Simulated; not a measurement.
# GaS: optical spectrum from first principles

What colour and refractive index does GaS have at this level of theory?

Main program and level: unnamed code; DFT, PBE, plane-wave PAW, default files, scalar-relativistic, independent-particle optical response without local fields.

**What experiment says.**

“Photoelectric Properties of GaS1−xSex (0 ≤ x ≤ 1) Layered Crystals” (2024, pmc:11054839) reports for GaS, 2H beta layered hexagonal, by optical absorption, Tauc plot (layered crystal grown by chemical vapour transport with I2, 300 K): band gap (indirect gap from Tauc plot) 2.58 eV [Tauc extrapolation of room-temperature absorption; excitonic effects not separated].

## (1) The structure

The structure is hexagonal, space group P6_3/mmc (No. 194). The conventional cell has a = 3.585 Å, b = 3.585 Å, c = 15.500 Å, α = 90.00°, β = 90.00°, γ = 120.00°. Nearest to Ga lie 3 S at 2.34 Å and 1 Ga at 2.48 Å. Nearest to S lie 3 Ga at 2.34 Å. Farther neighbours and most contacts between anions are not listed.

## (2) Ground state and bands

The self-consistent density comes first; it also tells whether there is a gap, which decides the occupations and the need for a Drude term.

This step: DFT, PBE, plane-wave PAW, default files, scalar-relativistic, ground state.

Input file input.yaml:

```yaml
crystal:
  lattice:
    - [3.585, 0.0, 0.0]
    - [-1.7925, 3.1047010726, 0.0]
    - [0.0, 0.0, 15.5]
  atoms:
    - { symbol: Ga, position: [0.6666666667, 0.3333333333, 0.83] }
    - { symbol: Ga, position: [0.3333333333, 0.6666666667, 0.33] }
    - { symbol: Ga, position: [0.6666666667, 0.3333333333, 0.67] }
    - { symbol: Ga, position: [0.3333333333, 0.6666666667, 0.17] }
    - { symbol: S, position: [0.6666666667, 0.3333333333, 0.4] }
    - { symbol: S, position: [0.3333333333, 0.6666666667, 0.9] }
    - { symbol: S, position: [0.6666666667, 0.3333333333, 0.1] }
    - { symbol: S, position: [0.3333333333, 0.6666666667, 0.6] }
kpoints:
  mp_grid: { grid: [7, 7, 2] }
  band_path:
    path:
      - [[0.0, 0.0, 0.0], [0.5, 0.0, 0.0], [0.33333333, 0.33333333, 0.0], [0.0, 0.0, 0.0], [0.0, 0.0, 0.5], [0.5, 0.0, 0.5], [0.33333333, 0.33333333, 0.5], [0.0, 0.0, 0.5]]
      - [[0.5, 0.0, 0.5], [0.5, 0.0, 0.0]]
      - [[0.33333333, 0.33333333, 0.0], [0.33333333, 0.33333333, 0.5]]
    npoints: 6
scf:
  occupations: { method: fermi_dirac, width: 0.05 }
  n_extra_bands: 12
hamiltonian:
  xc: pbe
  pseudopotentials: { kind: paw }
output:
  forces: true
  stress: true
  populations: true
  write_bands: true
  write_density: true
  write_potential: true
  elf: true
  volumetric_format: npy
```

On the command line:

```sh
$ dft run input.yaml --threads 4 --pin off --max-ram 8192MiB --backend cpu --events-out ev --progress --plain --runs-dir out
```

Numbers of over 12 decimals in the logs are rounded to 6 here.

The log of the run:

```text
scf.n_extra_bands = 12 over 38 filled bands (N_el = 76.0): the run solves 50 bands
Engine: dft, aarch64-unknown-linux-gnu
Pseudopotentials: kind: paw
Pseudopotential: Ga, paw, valence charge 13, recommended cutoff 420 eV (normal), Ga.paw
Pseudopotential: S, paw, valence charge 6, recommended cutoff 420 eV (normal), S.paw
Functional definition: PBE
  parameter kappa = 0.804
  parameter beta = 0.066725
  exchange = pbe_x(kappa = kappa, mu = beta*pi^2/3)
  correlation = pbe_c(beta = beta)
Crystal: 8 atoms, lattice volume = 172.520 Å³
Basis set: ecut = 420 eV, 3333 PW (Γ), exchange–correlation on 48×48×216 points (8 copies of the dense FFT grid, shifted against one another)
Bands: 50, of which v1, the nominal top of the filled ones, is band 38 counted from 1 (37 counted from 0)
Symmetry: 24 space group operations
Space group: P63/mmc (ITA 194), of the structure as read, at distance tolerance 5.6e-5 Å
k-points: 16 of 98
Non-local potential: Ga, projectors of the file, l = 0: 2, l = 1: 2, l = 2: 3, l = 3: 1
Non-local potential: S, projectors of the file, l = 0: 2, l = 1: 2, l = 2: 2
PAW form: soft (Blöchl's): semilocal exchange-correlation on the pseudo side does not see the compensation charge
PAW one-centre angular grid: Ga, 590 points (default); XC on 64 Gauss nodes
PAW one-centre angular grid: S, 110 points (default); XC on 64 Gauss nodes
Initial density: superposition of atomic densities (neutral atoms: chi_scale 0, normalization atom), corrected by the library's trained network
Initial wavefunctions: pseudopotential atomic-orbital guess
Functional: x = pbe(κ = 0.804, μ = 0.219515), c = pbe(β = 0.066725)
SCF iter   1: F=—  HF=-18745.464840 eV  |F-HF|=—  |Δ(HF+E_count)|=         —  Δρ=1.26e-3  dr2=2.39e-3  ethr=1.77e-3  ⟨swp⟩=5.9  Hψ=3057  notcnv=0  defer=11
preconditioner: auto → Resta (q_TF=auto, 2.380 Å⁻¹)  ε∞=3.7  [insulator: Δε(μ)=1.590 eV  Ē_g=14.963 eV  σ=0.050 eV  W_gap=1.00  n_scr=52 (ndim 8)  ℏωp=24.6 eV  f_vac=0.035  D(μ)=0.00/eV (n_scr^D=0)  ε∞_Penn≈3.7]
SCF iter   2: F=—  HF=-18745.464679 eV  |F-HF|=—  |Δ(HF+E_count)|=   1.61e-4  Δρ=6.63e-4  dr2=5.34e-4  ethr=3.15e-6  ⟨swp⟩=2.1  Hψ=1531  notcnv=0  defer=26
SCF iter   3: F=—  HF=-18745.465082 eV  |F-HF|=—  |Δ(HF+E_count)|=   4.03e-4  Δρ=2.06e-4  dr2=5.08e-5  ethr=7.03e-7  ⟨swp⟩=2.0  Hψ=1315  notcnv=0  defer=26
SCF iter   4: F=—  HF=-18745.465160 eV  |F-HF|=—  |Δ(HF+E_count)|=   7.78e-5  Δρ=7.43e-5  dr2=7.62e-6  ethr=6.68e-8  ⟨swp⟩=2.0  Hψ=1315  notcnv=0  defer=26
SCF iter   5: F=—  HF=-18745.465167 eV  |F-HF|=—  |Δ(HF+E_count)|=   7.38e-6  Δρ=2.48e-5  dr2=1.30e-6  ethr=1.00e-8  ⟨swp⟩=2.0  Hψ=1268  notcnv=0  defer=26
SCF iter   6: F=—  HF=-18745.465169 eV  |F-HF|=—  |Δ(HF+E_count)|=   1.91e-6  Δρ=7.67e-6  dr2=1.45e-7  ethr=1.71e-9  ⟨swp⟩=2.0  Hψ=971  notcnv=0  defer=26
SCF iter   7: F=-18745.465169 eV  HF=-18745.465169 eV  |F-HF|=2.43e-9  |Δ(HF+E_count)|=   1.75e-7  Δρ=1.99e-6  dr2=1.59e-8  ethr=1.32e-10  ⟨swp⟩=13.2  Hψ=5392  notcnv=0
SCF 1 converged in 7 iterations: F = -18745.465169 eV  dr2 = 1.59e-8
  greatest PAW one-centre occupation: 0.995 electrons in one spin orbital (limit 2), on the Ga atom at site 3 (counted from 0), in its partial waves of l = 2
NSCF: frozen V_eff on 57 k-points
SCF converged after 7 iterations
Free energy (F): -18745.465169 eV
Harris-Foulkes:  -18745.465169 eV  (|F-HF|=2.43e-9)
Internal energy: -18745.465169 eV  (E = F + TS)
E sigma→0 (E₀):  -18745.465169 eV
Entropy (-TS):   -0.000000 eV (-0.000 meV/atom)
Fermi energy:    7.110013 eV
--- Per-component energies (eV) ---
  E_band       = -315.437980
  E_kinetic    = 888.887430
  E_local      = -9991.964266  (includes V_loc(G=0)·N_el)
  E_nonlocal   = 1815.486513
  E_hartree    = 4610.409465
  E_xc         = -663.667277
  E_vxc        = -580.192307  (∫ρ·V_xc dr)
  E_paw        = -10358.843810  (= ΣΔE_a)
  E_vpaw       = -1668.470090  (= ΣTr[D̂ρ^β])
  E_aug_tail   = -0.000440  (compensation charges beyond the density's cutoff)
  E_ewald      = -5045.772784
  E_smearing   = -0.000000  (= −TS)
  E_closure    = 0.000000  (closes the sum)
  Σ components = -18745.465169   (vs F -18745.465169, Δ=0.00e0)
--- Forces (eV/Å), atoms counted from 1 ---
  atom   1  Ga    -0.00000000     0.00000000    -0.23844491
  atom   2  Ga     0.00000000    -0.00000000    -0.23844491
  atom   3  Ga    -0.00000000     0.00000000     0.23844491
  atom   4  Ga     0.00000000    -0.00000000     0.23844491
  atom   5  S      0.00000000     0.00000000     0.03160520
  atom   6  S      0.00000000    -0.00000000     0.03160520
  atom   7  S      0.00000000     0.00000000    -0.03160520
  atom   8  S     -0.00000000    -0.00000000    -0.03160520
  max |Σ_I F_I| component: 6.25e-17 eV/Å
--- Stress (GPa, compression-positive) ---
        2.508476       0.000000       0.000000
        0.000000       2.508476       0.000000
        0.000000       0.000000       1.500664
  P = ⅓ Tr σ = 2.1725 GPa (21.725 kbar)
--- Band table (eV; the first three rows and the last of 16) ---
  k-point 0: bands = [... 34 lower, 4.9013, 4.9252, 4.9252, 6.3510, 7.9949, 8.6938, 9.1909, 9.3999, ... 8 higher]
  k-point 1: bands = [... 34 lower, 4.8951, 4.8951, 5.6248, 5.6248, 8.4354, 8.4354, 9.2773, 9.2773, ... 8 higher]
  k-point 2: bands = [... 34 lower, 4.5400, 4.6662, 5.2401, 6.2024, 8.9346, 9.3093, 9.6233, 9.8659, ... 8 higher]
  k-point 15: bands = [... 34 lower, 3.9554, 3.9554, 4.5828, 4.5828, 8.5293, 8.5293, 9.3874, 9.3874, ... 8 higher]
--- Löwdin populations: 8 sites ---
  site symbol       q [e]
     0     Ga     12.8492
     1     Ga     12.8492
     2     Ga     12.8492
     3     Ga     12.8492
     4      S      6.0818
     5      S      6.0818
     6      S      6.0818
     7      S      6.0818
  spilling = 0.003634 (of n_electrons = 76.000000)
```

Elapsed: 6.5 s, on 4 threads of Arm Neoverse V1, shared host; peak memory 0.64 GiB; 25 s of CPU time.

Reading the cycles: dr2 is the Hartree energy of the density residual (eV), the measure of convergence; HF is the Harris–Foulkes estimate of the energy, which meets the free energy F at convergence.

This step gave:

| Item | Value |
| --- | --- |
| free energy | -18745.4652 eV |
| Fermi energy | 7.110 eV |
| gap by band count | 1.599 eV |
| electrons | 76 |
| symmetry operations | 24 |
| pressure | 2.173 GPa |
| volume | 172.5 Å³ |
| gap on the path | 1.577 eV |
| least direct gap on the path | 1.644 eV |

There is a gap, 1.58 eV on the path, so no carriers' term is needed. The cell is left with a pressure of 2.2 GPa and forces up to 0.24 eV/Å, as it stands unrelaxed at this level.

Electronic bands along the path, in eV, zero at the Fermi level; v1 is the highest filled band, c1 the lowest empty one:

```
    point     v4     v3     v2     v1    c1    c2    c3    c4
        Γ  -2.21  -2.19  -2.19  -0.76  0.89  1.58  2.08  2.29
  halfway  -2.99  -2.82  -1.76  -1.35  1.60  2.00  2.02  2.12
        M  -3.34  -3.13  -2.95  -2.40  0.82  0.92  1.30  1.60
  halfway  -3.45  -3.00  -2.91  -2.39  1.50  1.51  1.72  2.33
        K  -3.13  -3.13  -2.71  -2.71  1.01  1.54  2.41  2.41
  halfway  -3.42  -3.07  -1.71  -1.53  2.19  2.36  2.44  2.59
        Γ  -2.21  -2.19  -2.19  -0.76  0.89  1.58  2.08  2.29
  halfway  -2.19  -2.19  -1.98  -0.99  1.04  1.52  2.10  2.25
        A  -2.21  -2.21  -1.49  -1.49  1.32  1.32  2.17  2.17
  halfway  -2.87  -2.87  -1.50  -1.50  1.75  1.75  2.09  2.09
        L  -3.34  -3.34  -2.67  -2.67  1.02  1.02  1.28  1.28
  halfway  -3.19  -3.19  -2.60  -2.60  1.51  1.51  1.98  1.98
        H  -3.31  -3.31  -2.59  -2.59  1.24  1.24  2.30  2.30
  halfway  -3.47  -3.47  -1.58  -1.58  2.30  2.30  2.49  2.49
        A  -2.21  -2.21  -1.49  -1.49  1.32  1.32  2.17  2.17
jump to L  -3.34  -3.34  -2.67  -2.67  1.02  1.02  1.28  1.28
  halfway  -3.36  -3.19  -2.87  -2.48  0.86  1.04  1.22  1.51
        M  -3.34  -3.13  -2.95  -2.40  0.82  0.92  1.30  1.60
jump to K  -3.13  -3.13  -2.71  -2.71  1.01  1.54  2.41  2.41
  halfway  -3.22  -3.22  -2.65  -2.65  1.07  1.44  2.35  2.35
        H  -3.31  -3.31  -2.59  -2.59  1.24  1.24  2.30  2.30
```

Valence density in the ac plane at fractional y = 0.333, with atoms of Ga and S within 0.2 Å of it. It is the smooth field of the valence electrons, not physical close to the nuclei.

Ten steps, logarithmic in the rise over the least value, from '_' (0 e/Å³) to '@' (29 e/Å³), each cell a mean:
```
____________________________
__........__________________
..................::::......
............::==##@@%%++--..
__________....==##%%%%++::..
____________....::::::....__
____________..::::----::..__
__________..::++%%@@@@**--..
..............--**##**==::..
............................
____..______________________
____________________________
______________..........____
__________..::::--------::..
..______....::--::..::----::
..............::::::::::::..
____..______________________
____________________________
____________________________
__......____..............__
............::::--::--::::..
..______....::--::..::----::
__________....::::----::::..
__________________..________
```
Atoms in or near the plane, at fractional coordinates: Ga at (0.67, 0.83), Ga at (0.67, 0.67), S at (0.67, 0.40), S at (0.67, 0.10).

Electrostatic potential energy in the ac plane at fractional y = 0.333, with atoms of Ga and S within 0.2 Å of it. With pseudopotentials it is smooth inside the atoms' cores, unlike the true potential.

Ten even steps from '0' (-29 eV) to '9' (11 eV), each cell a mean:
```
99999999999999
98889999999999
88888887655678
88988753333346
89998853333347
99999987666788
99999886555678
89998753333346
88888864333357
88888888777888
99999999999999
99999999999999
99999999888899
99999873111258
88888850010027
87778886444578
88778899999999
99999999999999
98889999999999
87778889888998
88888874211368
89999850010027
99999985323478
99999999999999
```
Atoms in or near the plane, at fractional coordinates: Ga at (0.67, 0.83), Ga at (0.67, 0.67), S at (0.67, 0.40), S at (0.67, 0.10).

(Continued in part 2 of 3.)

[Logs are printed without paths, hosts, clocks, repeated set-up lines and the standing remarks that a program may print on its own settings, such as how far it seeks lower states.]

[Hosts, paths, dates, database ids (printed as entryN), source tags and the programs' standing remarks are cut or masked in the printed files.]
